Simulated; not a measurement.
## Bands by layer and vacuum level of trilayer T-ZrS2

Aim: the bands that angle-resolved photoemission would see on trilayer T-ZrS2, and the vacuum level.

Method: DFT, LDA, plane-wave PAW, default files, scalar-relativistic.

### Step 1. The structure

The structure is trigonal, space group P-3m1 (No. 164). The conventional cell has a = 3.630 Å, b = 3.630 Å, c = 5.850 Å, α = 90.00°, β = 90.00°, γ = 120.00°. Zr has 6 S at 2.55 Å nearest. Nearest to S lie 3 Zr at 2.55 Å. Farther neighbours and most contacts between anions are not listed.

### Step 2. The crystal that the slab is cut from

The crystal itself, as given and without relaxation, is the reference for what the surface changes.

File input.yaml:

```yaml
crystal:
  lattice:
    - [3.6299990406, 0.0, 0.0]
    - [-1.8149995203, 3.1436713848, 0.0]
    - [0.0, 0.0, 5.85]
  atoms:
    - { symbol: Zr, position: [0.0, 0.0, 0.0] }
    - { symbol: S, position: [0.6666666667, 0.3333333333, 0.7508] }
    - { symbol: S, position: [0.3333333333, 0.6666666667, 0.2492] }
kpoints:
  mp_grid: { grid: [12, 12, 6] }
scf:
  occupations: { method: fermi_dirac, width: 0.02 }
  n_extra_bands: 12
hamiltonian:
  xc: lda
  pseudopotentials: { kind: paw }
output:
  forces: true
  stress: true
  efg: { contact_densities: true }
  dos:
    projected: true
    de: 0.05
    e_range: [-30, 12]
    nscf_kmesh: { grid: [12, 12, 8] }
```

Command:

```
$ dft run input.yaml --threads 4 --pin off --max-ram 12288MiB --backend cpu --events-out ev --progress --plain --runs-dir out
```

Numbers of over 12 decimals in the logs are rounded to 6 here.

What it wrote:

```text
scf.n_extra_bands = 12 over 12 filled bands (N_el = 24.0): the run solves 24 bands
Zr: output.efg is read without spin–orbit coupling, which moves field gradients at and beside such atoms by some per cent and up to a factor of two; PAW files take it under magnetization.noncollinear and magnetization.spin_orbit
Engine: dft, x86_64-unknown-linux-gnu
Pseudopotentials: kind: paw
Pseudopotential: Zr, paw, valence charge 12, recommended cutoff 420 eV (normal), Zr.paw
Pseudopotential: S, paw, valence charge 6, recommended cutoff 420 eV (normal), S.paw
Functional definition: SPW92
  exchange = slater_x
  correlation = pw_c
Crystal: 3 atoms, lattice volume = 66.757 Å³
Basis set: ecut = 420 eV, 1303 PW (Γ)
Bands: 24, of which v1, the nominal top of the filled ones, is band 12 counted from 1 (11 counted from 0)
Symmetry: 12 space group operations
Space group: P-3m1 (ITA 164), of the structure as read, at distance tolerance 4.1e-5 Å
k-points: 100 of 864
Non-local potential: Zr, projectors of the file, l = 0: 3, l = 1: 2, l = 2: 2, l = 3: 2
Non-local potential: S, projectors of the file, l = 0: 2, l = 1: 2, l = 2: 2
PAW form: soft (Blöchl's): semilocal exchange-correlation on the pseudo side does not see the compensation charge
PAW frozen core: Zr, regenerated for the run's functional, and the local potential with it (the file was generated under x = pbe(κ = 0.804, μ = 0.219515), c = pbe(β = 0.066725))
PAW frozen core: S, regenerated for the run's functional, and the local potential with it (the file was generated under x = pbe(κ = 0.804, μ = 0.219515), c = pbe(β = 0.066725))
PAW one-centre angular grid: Zr, 590 points (default); XC on 64 Gauss nodes
PAW one-centre angular grid: S, 110 points (default); XC on 64 Gauss nodes
Initial density: superposition of atomic densities (neutral atoms: chi_scale 0, normalization atom), corrected by the library's trained network
Initial wavefunctions: pseudopotential atomic-orbital guess
Functional: x = slater, c = lda
SCF iter   1: F=—  HF=-5821.264833 eV  |F-HF|=—  |Δ(HF+E_count)|=         —  Δρ=6.73e-3  dr2=4.67e-2  ethr=1.77e-3  ⟨swp⟩=6.2  Hψ=12316  notcnv=0  defer=63
preconditioner: auto → Resta (q_TF=auto, 2.301 Å⁻¹)  ε∞=3.3  [insulator: Δε(μ)=0.586 eV  Ē_g=11.869 eV  σ=0.020 eV  W_gap=1.00  n_scr=22 (ndim 8)  ℏωp=18.2 eV  f_vac=0.013  D(μ)=0.00/eV (n_scr^D=0)  ε∞_Penn≈3.3]
SCF iter   2: F=—  HF=-5821.256418 eV  |F-HF|=—  |Δ(HF+E_count)|=   8.42e-3  Δρ=2.95e-3  dr2=3.65e-3  ethr=1.95e-4  ⟨swp⟩=2.0  Hψ=3762  notcnv=0  defer=611
SCF iter   3: F=—  HF=-5821.255821 eV  |F-HF|=—  |Δ(HF+E_count)|=   5.97e-4  Δρ=1.65e-3  dr2=1.09e-3  ethr=1.52e-5  ⟨swp⟩=2.2  Hψ=2388  notcnv=0  defer=616
SCF iter   4: F=—  HF=-5821.255668 eV  |F-HF|=—  |Δ(HF+E_count)|=   1.53e-4  Δρ=4.53e-4  dr2=7.48e-5  ethr=4.53e-6  ⟨swp⟩=1.0  Hψ=1784  notcnv=0  defer=616
SCF iter   5: F=—  HF=-5821.255657 eV  |F-HF|=—  |Δ(HF+E_count)|=   1.02e-5  Δρ=6.65e-5  dr2=2.89e-6  ethr=3.11e-7  ⟨swp⟩=1.1  Hψ=1815  notcnv=0  defer=616
SCF iter   6: F=-5821.255658 eV  HF=-5821.255658 eV  |F-HF|=9.91e-9  |Δ(HF+E_count)|=   6.35e-7  Δρ=8.15e-6  dr2=4.48e-8  ethr=4.17e-10  ⟨swp⟩=8.6  Hψ=12665  notcnv=0
SCF 1 converged in 6 iterations: F = -5821.255658 eV  dr2 = 4.48e-8
  greatest PAW one-centre occupation: 0.997 electrons in one spin orbital (limit 2), on the Zr atom at site 0 (counted from 0), in its partial waves of l = 0
NSCF: frozen V_eff on 131 k-points
SCF converged after 6 iterations
Free energy (F): -5821.255658 eV
Harris-Foulkes:  -5821.255658 eV  (|F-HF|=9.91e-9)
Internal energy: -5821.255658 eV  (E = F + TS)
E sigma→0 (E₀):  -5821.255658 eV
Fermi energy:    7.512155 eV
--- Per-component energies (eV) ---
  E_band       = -163.667673
  E_kinetic    = 547.873254
  E_local      = -1286.515072  (includes V_loc(G=0)·N_el)
  E_nonlocal   = 140.922554
  E_hartree    = 447.372013
  E_xc         = -353.786521
  E_vxc        = -367.060449  (∫ρ·V_xc dr)
  E_paw        = -3986.086108  (= ΣΔE_a)
  E_vpaw       = -93.634951  (= ΣTr[D̂ρ^β])
  E_aug_tail   = 0.000025  (compensation charges beyond the density's cutoff)
  E_ewald      = -1331.712599
  E_core_change = 0.676796  (= ΣΔE_core)
  E_smearing   = -0.000000  (= −TS)
  E_closure    = 0.000000  (closes the sum)
  Σ components = -5821.255658   (vs F -5821.255658, Δ=0.00e0)
--- Forces (eV/Å), atoms counted from 1 ---
  atom   1  Zr     0.00000000     0.00000000     0.00000000
  atom   2  S      0.00000000     0.00000000     0.21549133
  atom   3  S      0.00000000    -0.00000000    -0.21549133
  max |Σ_I F_I| component: 5.55e-17 eV/Å
--- Stress (GPa, compression-positive) ---
       -2.578672       0.000000       0.000000
        0.000000      -2.578672      -0.000000
       -0.000000      -0.000000      -2.612609
  P = ⅓ Tr σ = -2.5900 GPa (-25.900 kbar)
--- PAW observables at the nuclei: V_zz in 10²¹ V/m², potentials from the cell's mean, atoms counted from 1 ---
  atom   1  Zr V_zz =    -1.674351   η = 0.0000   by run symmetry: allowed
            electrostatic potential = -5921.018849 V   contact ρ = 488377.122631 e/Å³
  atom   2  S  V_zz =    +0.125776   η = 0.0000   by run symmetry: allowed
            electrostatic potential = -1634.613766 V   contact ρ = 19605.019658 e/Å³
  atom   3  S  V_zz =    +0.125776   η = 0.0000   by run symmetry: allowed
            electrostatic potential = -1634.613766 V   contact ρ = 19605.019658 e/Å³
--- Band table (eV; the first three rows and the last of 100) ---
  k-point 0: bands = [... 8 lower, 4.3097, 7.0591, 7.0591, 7.1525, 8.6018, 8.6018, 9.2922, 11.9832, ... 8 higher]
  k-point 1: bands = [... 8 lower, 4.3207, 6.6639, 7.0185, 7.0185, 8.5916, 8.5916, 9.4764, 12.0872, ... 8 higher]
  k-point 2: bands = [... 8 lower, 4.3431, 5.7334, 6.9391, 6.9391, 8.5709, 8.5709, 9.6718, 12.3069, ... 8 higher]
  k-point 99: bands = [... 8 lower, 3.9731, 4.9914, 5.2594, 5.2594, 9.4106, 9.8852, 9.8852, 12.7846, ... 8 higher]
```

Wall time 3.5 s (4 threads of Intel Xeon Platinum 8488C (Sapphire Rapids), shared host); peak memory 0.61 GiB.

Numbers from this step:

```yaml
free_energy: -5821.2557 eV
fermi_energy: 7.512 eV
symmetry_operations: 12
pressure: -2.590 GPa
gap_on_the_k_mesh: 0.6754 eV
zero_of_energy: valence-band maximum
share_of_occupied_states_in_no_projected_shell: 0.006 of the occupied states in the window
```

Maxima picked by a test of local sharpness, so broad peaks and shoulders can be missing; peaks within 0.45 eV of a curve's cut are left out. Valence peaks, by row:

| photon energy (eV) | binding energy (eV) | height (% of the maximum within 13 eV) | main shell | its share (%) |
| --- | --- | --- | --- | --- |
| 21.2 | 2.605 | 100 | Zr 4d | 56.73 |
| 21.2 | 1.355 | 54.57 | S 3p | 70.82 |
| 100 | 26.96 | 31.3 | Zr 4p | 92.27 |
| 100 | 11.56 | 88.07 | S 3s | 97.26 |
| 100 | 3.455 | 69.71 | S 3p | 93.83 |
| 100 | 2.505 | 100 | S 3p | 93.78 |
| 100 | 1.305 | 84.97 | S 3p | 97.14 |
| 1487 | 26.96 | 294.6 | Zr 4p | 99.58 |
| 1487 | 11.56 | 100 | S 3s | 93.04 |
| 1487 | 2.555 | 44.74 | S 3p | 47.33 |
| 1487 | 1.355 | 26.38 | S 3p | 70.89 |
| 5950 | 26.96 | 273.2 | Zr 4p | 99.65 |
| 5950 | 11.56 | 100 | S 3s | 96.38 |
| 5950 | 2.505 | 13.6 | S 3p | 36.12 |
| 8048 | 26.96 | 250.9 | Zr 4p | 99.63 |
| 8048 | 11.56 | 100 | S 3s | 96.45 |
| 8048 | 2.505 | 10.98 | S 3p | 32.07 |

Recipe: projected DOS times atomic cross section and asymmetry factor (linear light, 30° from the polarisation), occupied states only, Fermi edge at 300 K, a Lorentzian width of 0.1 eV growing by 0.03 eV per eV of binding energy, and a resolution of 0.45 eV. Curves are cut 10 eV under the photon energy, above any shell that the free atom's threshold puts out of reach, or at the lower edge of the window: 10.4 eV at 21.2 eV, 28.6 eV at 100 eV, 28.6 eV at 1486.7 eV, 28.6 eV at 5950 eV and 28.6 eV at 8047.8 eV. Matrix elements of the solid and inelastic losses aren't modelled, nor non-dipole terms, which matter above 3 keV.

Share of each shell in the spectrum's area (%), by photon energy:

| shell | 21.2 eV | 100 eV | 1486.7 eV | 5950 eV | 8047.8 eV |
| --- | --- | --- | --- | --- | --- |
| Zr 5s | 0.0 | 0.5 | 0.7 | 1.6 | 2.0 |
| Zr 4p | 0.0 | 9.6 | 64.6 | 71.2 | 70.1 |
| Zr 4d | 45.7 | 1.5 | 6.6 | 1.7 | 1.2 |
| S 3s | 0.0 | 25.8 | 18.6 | 22.9 | 24.6 |
| S 3p | 54.1 | 62.6 | 9.4 | 2.6 | 2.0 |

### Step 3. Relaxing the atoms

System of this step: ZrS2. The cell holds 9 atoms: 6 S and 3 Zr. Its edges and angles: a = 3.630 Å, b = 3.630 Å, c = 29.616 Å, α = 90.0°, β = 90.0°, γ = 120.0°. It derives from ZrS2. How the cell was made: sheets cut from a layered crystal; 3 sheets. Regions: L1, 1 atom (1 S); L2, 1 atom (1 Zr); L3, 1 atom (1 S); mid, 1 atom (1 Zr); rest, 5 atoms (4 S and 1 Zr). Vacuum lies along c.

The cut or typed positions aren't at rest, and spectra shift with geometry, so the relaxation comes first. A dispersion term is on, which sets the spacing of the sheets. Its parameters are those fitted for PBE, a rough choice beside LDA, which binds strongly by itself.

File input.yaml:

```yaml
crystal:
  lattice:
    - [3.629999041, 0.0, 0.0]
    - [-1.81499952, 3.143671385, 0.0]
    - [0.0, 0.0, 29.61564]
  atoms:
    - { symbol: S, position: [0.333333333, 0.666666667, 0.746755431] }
    - { symbol: Zr, position: [0.0, 0.0, 0.697530764] }
    - { symbol: S, position: [0.666666667, 0.333333333, 0.648306098] }
    - { symbol: S, position: [0.333333333, 0.666666667, 0.549224666] }
    - { symbol: Zr, position: [0.0, 0.0, 0.5] }
    - { symbol: S, position: [0.666666667, 0.333333333, 0.450775334] }
    - { symbol: S, position: [0.333333333, 0.666666667, 0.351693902] }
    - { symbol: Zr, position: [0.0, 0.0, 0.302469236] }
    - { symbol: S, position: [0.666666667, 0.333333333, 0.253244569] }
kpoints:
  mp_grid: { grid: [6, 6, 1] }
scf:
  occupations: { method: fermi_dirac, width: 0.02 }
  n_extra_bands: 9
hamiltonian:
  xc: lda
  pseudopotentials: { kind: paw }
  dispersion: d3bj
output:
  forces: true
  write_potential: true
  volumetric_format: []
relax:
  f_tol: 0.03
  max_steps: 45
  cell: { fix: [c, alpha, beta] }
```

What it wrote:

```text
Warning: the engine holds no damping parameters fitted to this dispersion correction and functional, so the run takes those fitted to pbe (hamiltonian.dispersion, under Limitations)
[...]
Crystal: 9 atoms, lattice volume = 337.960 Å³
Basis set: ecut = 420 eV, 6507 PW (Γ)
Bands: 45, of which v1, the nominal top of the filled ones, is band 36 counted from 1 (35 counted from 0)
Symmetry: 12 space group operations
[...]
k-points: 7 of 36
[...]
SCF iter   1: F=—  HF=-17466.472934 eV  |F-HF|=—  |Δ(HF+E_count)|=         —  Δρ=4.99e-3  dr2=1.34e-1  ethr=1.77e-3  ⟨swp⟩=6.9  Hψ=1355  notcnv=0
[...]
SCF iter   9: F=-17466.452694 eV  HF=-17466.452694 eV  |F-HF|=3.64e-8  |Δ(HF+E_count)|=   3.00e-8  Δρ=2.60e-6  dr2=5.85e-8  ethr=1.39e-10  ⟨swp⟩=8.0  Hψ=2334  notcnv=0
SCF 1 converged in 9 iterations: F = -17466.452694 eV  dr2 = 5.85e-8
[...]
relax step   1: F+E_penalty+E_count = -17466.45269391 eV  Δ(F+E_penalty+E_count) = +0.000e0 eV  max|allowed force component| = 4.258e-1 eV/Å  Δτ_max = 0.0000 Å  P = -2.804 GPa  Ω = 337.960 Å³  fix = [c, alpha, beta]  reactions: c -2.724 GPa  (9 SCF iters, dr2 threshold 1.00e-7 eV, accepted)
Crystal: 9 atoms, lattice volume = 314.766 Å³
Basis set: ecut = 420 eV, 6141 PW (Γ)
[...]
iter 1 solved again at ethr=8.83e-4 eV; its pass at ethr=3.10e-3 eV (dr2=6.36e-1 eV) is discarded
[...]
SCF iter   8: F=-17466.630451 eV  HF=-17466.630452 eV  |F-HF|=3.52e-7  |Δ(HF+E_count)|=   3.40e-8  Δρ=7.77e-6  dr2=6.40e-7  ethr=1.25e-9  ⟨swp⟩=11.1  Hψ=2532  notcnv=0
SCF 2 converged in 8 iterations: F = -17466.630451 eV  dr2 = 6.40e-7
[...]
relax step   2: F+E_penalty+E_count = -17466.63045129 eV  Δ(F+E_penalty+E_count) = -1.778e-1 eV  max|allowed force component| = 2.121e-1 eV/Å  Δτ_max = 0.1953 Å  P = +0.865 GPa  Ω = 314.766 Å³  energy of the carried Pulay correction = +1.597e-3 eV  fix = [c, alpha, beta]  reactions: c -0.819 GPa  (8 SCF iters, dr2 threshold 9.00e-7 eV, accepted)
Crystal: 9 atoms, lattice volume = 323.178 Å³
Basis set: ecut = 420 eV, 6273 PW (Γ)
[...]
SCF iter   9: F=-17466.729077 eV  HF=-17466.729078 eV  |F-HF|=7.21e-8  |Δ(HF+E_count)|=   1.49e-7  Δρ=3.46e-6  dr2=8.98e-8  ethr=1.25e-9  ⟨swp⟩=10.7  Hψ=2318  notcnv=0
SCF 3 converged in 9 iterations: F = -17466.729077 eV  dr2 = 8.98e-8
relax step   3: F+E_penalty+E_count = -17466.72907749 eV  Δ(F+E_penalty+E_count) = -9.863e-2 eV  max|allowed force component| = 1.050e-1 eV/Å  Δτ_max = 0.1927 Å  P = -0.268 GPa  Ω = 323.178 Å³  energy of the carried Pulay correction = +1.005e-3 eV  fix = [c, alpha, beta]  reactions: c -0.719 GPa  (9 SCF iters, dr2 threshold 9.00e-7 eV, accepted)
[...]
relax step   4: F+E_penalty+E_count = -17466.73337865 eV  Δ(F+E_penalty+E_count) = -4.301e-3 eV  max|allowed force component| = 8.624e-2 eV/Å  Δτ_max = 0.1351 Å  P = +0.156 GPa  Ω = 323.466 Å³  energy of the carried Pulay correction = +9.848e-4 eV  fix = [c, alpha, beta]  reactions: c +0.212 GPa  (8 SCF iters, dr2 threshold 6.90e-7 eV, accepted)
[...]
relax step   5: F+E_penalty+E_count = -17466.73761432 eV  Δ(F+E_penalty+E_count) = -4.236e-3 eV  max|allowed force component| = 5.048e-2 eV/Å  Δτ_max = 0.0480 Å  P = +0.084 GPa  Ω = 324.620 Å³  energy of the carried Pulay correction = +9.048e-4 eV  fix = [c, alpha, beta]  reactions: c +0.131 GPa  (7 SCF iters, dr2 threshold 4.65e-7 eV, accepted)
[...]
relax step   6: F+E_penalty+E_count = -17466.73794206 eV  Δ(F+E_penalty+E_count) = -3.277e-4 eV  max|allowed force component| = 1.488e-3 eV/Å  Δτ_max = 0.0066 Å  P = -0.001 GPa  Ω = 324.465 Å³  energy of the carried Pulay correction = +9.155e-4 eV  fix = [c, alpha, beta]  reactions: c -0.006 GPa  (6 SCF iters, dr2 threshold 1.59e-7 eV, accepted)
[...]
SCF iter   1: F=—  HF=-17466.737169 eV  |F-HF|=—  |Δ(HF+E_count)|=         —  Δρ=2.43e-5  dr2=2.18e-7  ethr=1.11e-6  ⟨swp⟩=3.4  Hψ=2279  notcnv=0
eigensolver tolerance schedule: the retry pair's looser diagonalisation over-reported the residual by 3657.42 of it (diagonalisation noise at an unbounded share of the residual, at the tolerance the schedule requests for it); recorded, not acted on — ethr = c·dr2/N_el stays at c = 1.0e-1
[...]
SCF iter   2: F=—  HF=-17466.737098 eV  |F-HF|=—  |Δ(HF+E_count)|=   7.05e-5  Δρ=1.27e-5  dr2=7.71e-8  ethr=3.02e-10  ⟨swp⟩=4.0  Hψ=849  notcnv=0
[...]
SCF iter   7: F=-17466.737099 eV  HF=-17466.737099 eV  |F-HF|=4.37e-11  |Δ(HF+E_count)|=  1.09e-11  Δρ=1.34e-7  dr2=7.57e-11  ethr=1.00e-12  ⟨swp⟩=6.3  Hψ=1820  notcnv=0
SCF 7 converged in 7 iterations: F = -17466.737099 eV  dr2 = 7.57e-11
relax step   7: F+E_penalty+E_count = -17466.73709854 eV  Δ(F+E_penalty+E_count) = +8.435e-4 eV  max|allowed force component| = 1.578e-3 eV/Å  Δτ_max = 0.0000 Å  P = -0.003 GPa  Ω = 324.465 Å³  fix = [c, alpha, beta]  reactions: c -0.007 GPa  stress off target by 6.38e-4 GPa on what of the cell is left free  SCF on the basis re-selected at this cell (its energy is not comparable with the rows above)  (7 SCF iters)
basis re-selected at this cell: Δ(F+E_penalty+E_count) = +8.435e-4 eV, ΔP = -0.001 GPa vs the last step (what re-selecting the basis moved, of the pressure what is left beyond the Pulay correction that the steps carried, after the strain that the cell walked since its last selection, with what the two solves' SCF thresholds leave and, on support functions, any second-order correction that the steps lacked; it is no measure of the basis error at this ecutwfc). The dense FFT grid was sized anew with the basis: this SCF ran on 24×24×200 points, the steps before it on 25×25×200, so part of this shift can come from that change (see relax.cell in the input reference). [rest of the remark cut]
WARN: The output density's exchange-correlation potential varies sharply where the density is thin. Do not read a vacuum level from v_tot or v_xc, or from such a field of the output density. On a cell that repeats whose density bears no net charge and no dipole along the vacuum's axis use v_es (v_loc + v_h of the components); under efield.dipole_correction with no amplitude use v_es + v_field, which holds any externa [...]
SCF converged after 7 iterations
Free energy (F): -17466.737099 eV
[...]
Internal energy: -17466.737099 eV  (E = F + TS)
E sigma→0 (E₀):  -17466.737099 eV
Fermi energy:    2.292381 eV
[...]
--- Forces (eV/Å), atoms counted from 1 ---
  atom   1  S      0.00000000    -0.00000000    -0.00019648
  atom   2  Zr     0.00000000     0.00000000     0.00119538
  atom   3  S     -0.00000000     0.00000000    -0.00090512
  atom   4  S      0.00000000    -0.00000000     0.00157759
  atom   5  Zr     0.00000000    -0.00000000     0.00000000
  atom   6  S     -0.00000000     0.00000000    -0.00157759
  atom   7  S      0.00000000    -0.00000000     0.00090512
  atom   8  Zr     0.00000000    -0.00000000    -0.00119538
  atom   9  S     -0.00000000     0.00000000     0.00019648
  max |Σ_I F_I| component: 1.88e-17 eV/Å
--- Stress (GPa, compression-positive) ---
       -0.000638      -0.000000       0.000000
       -0.000000      -0.000638       0.000000
        0.000000       0.000000      -0.006577
  P = ⅓ Tr σ = -0.0026 GPa (-0.026 kbar)
--- Band table (eV; the first three rows and the last of 7) ---
  k-point 0: bands = [... 32 lower, 1.8552, 1.9631, 1.9631, 1.9717, 3.4088, 3.4088, 3.4519, 3.4519, ... 5 higher]
  k-point 1: bands = [... 32 lower, 1.2130, 1.3584, 1.4019, 1.8608, 3.3683, 3.4168, 3.4273, 4.2526, ... 5 higher]
  k-point 2: bands = [... 32 lower, 0.8572, 0.8703, 1.0309, 1.4142, 2.8580, 2.9316, 2.9714, 5.0394, ... 5 higher]
  k-point 6: bands = [... 32 lower, 0.0509, 0.0509, 0.1422, 0.5171, 4.2663, 4.3395, 4.3983, 4.7920, ... 5 higher]
--- Relaxed structure (6 steps of the walk, 6 accepted, 1 SCFs on fresh bases) ---
  F+E_penalty+E_count = -17466.73709854 eV   max|allowed force component| = 1.578e-3 eV/Å   (the final SCF, on the basis selected at the relaxed cell)
  cell:  # Å, volume = 324.4651 Å³
    - [3.556789, -2.8285315015139306e-10, 0]
    - [-1.778395, 3.080270, 0]
    - [0, 0, 29.61564]
  atoms:
    - { symbol: S, position: [0.333333, 0.666667, 0.731909] }
    - { symbol: Zr, position: [0, 0, 0.682788] }
    - { symbol: S, position: [0.666667, 0.333333, 0.633496] }
    - { symbol: S, position: [0.333333, 0.666667, 0.549202] }
    - { symbol: Zr, position: [0, 0, 0.500000] }
    - { symbol: S, position: [0.666667, 0.333333, 0.450798] }
    - { symbol: S, position: [0.333333, 0.666667, 0.366504] }
    - { symbol: Zr, position: [0, 0, 0.317212] }
    - { symbol: S, position: [0.666667, 0.333333, 0.268091] }
```

Elapsed: 12 s, on 4 threads; peak memory 0.89 GiB.

Relaxation path:

| step | energy less that of the first step (eV) | largest force component (eV/Å) | pressure (GPa) | volume (Å³) |
| --- | --- | --- | --- | --- |
| 1 | 0.0000 | 0.4258 | -2.80 | 337.96 |
| 2 | -0.1778 | 0.2121 | 0.86 | 314.77 |
| 3 | -0.2764 | 0.1050 | -0.27 | 323.18 |
| 4 | -0.2807 | 0.0862 | 0.16 | 323.47 |
| 5 | -0.2849 | 0.0505 | 0.08 | 324.62 |
| 6 | -0.2852 | 0.0015 | 0.00 | 324.47 |
| 7* | -0.2844 | 0.0016 | 0.00 | 324.47 |

Relaxation steps marked * repeat the geometry before them on a plane-wave basis chosen anew for their cell, so energy and pressure can jump there.

Forces are held to the 12 operations that the run works with; a distortion that breaks them can't arise in this run.

| cell as run | before | after | change |
| --- | --- | --- | --- |
| a (Å) | 3.630 | 3.557 | -2.0 % |
| b (Å) | 3.630 | 3.557 | -2.0 % |

The atoms that moved most (Å, along periodic axes as changes of fractional coordinates times the final cell, across vacuum about the mean position):

| atom | dx | dy | dz | length |
| --- | --- | --- | --- | --- |
| S1 | 0.000 | 0.000 | -0.440 | 0.440 |
| S9 | 0.000 | 0.000 | 0.440 | 0.440 |
| S3 | 0.000 | 0.000 | -0.439 | 0.439 |
| S7 | 0.000 | 0.000 | 0.439 | 0.439 |
| Zr2 | 0.000 | 0.000 | -0.437 | 0.437 |
| Zr8 | 0.000 | 0.000 | 0.437 | 0.437 |

A gap read on the k-mesh alone can miss the band edges.

Numbers from this step:

```yaml
free_energy: -17466.7371 eV
fermi_energy: 2.292 eV
pressure: -0.002618 GPa
gap_on_the_k_mesh: 0.6465 eV
ionisation_potential_upper_face: 6.346 eV
upper_vacuum_level_less_the_lowest_empty_level_kohn_sham_affinity: 5.700 eV
ionisation_potential_lower_face: 6.346 eV
```

The relaxation ends with a largest force component of 0.0016 eV/Å.

(Part 1 of 3 ends here.)

[Logs are printed without paths, hosts, clocks, repeated set-up lines and the standing remarks that a program may print on its own settings, such as how far it seeks lower states.]

[Hosts, paths, dates, database ids (printed as entryN), source tags and the programs' standing remarks are cut or masked in the printed files.]

[Maps of the electrostatic potential energy from the program leave out the sawtooth potential of an applied field or a dipole correction, so their vacuum need not be flat; work functions include it.]
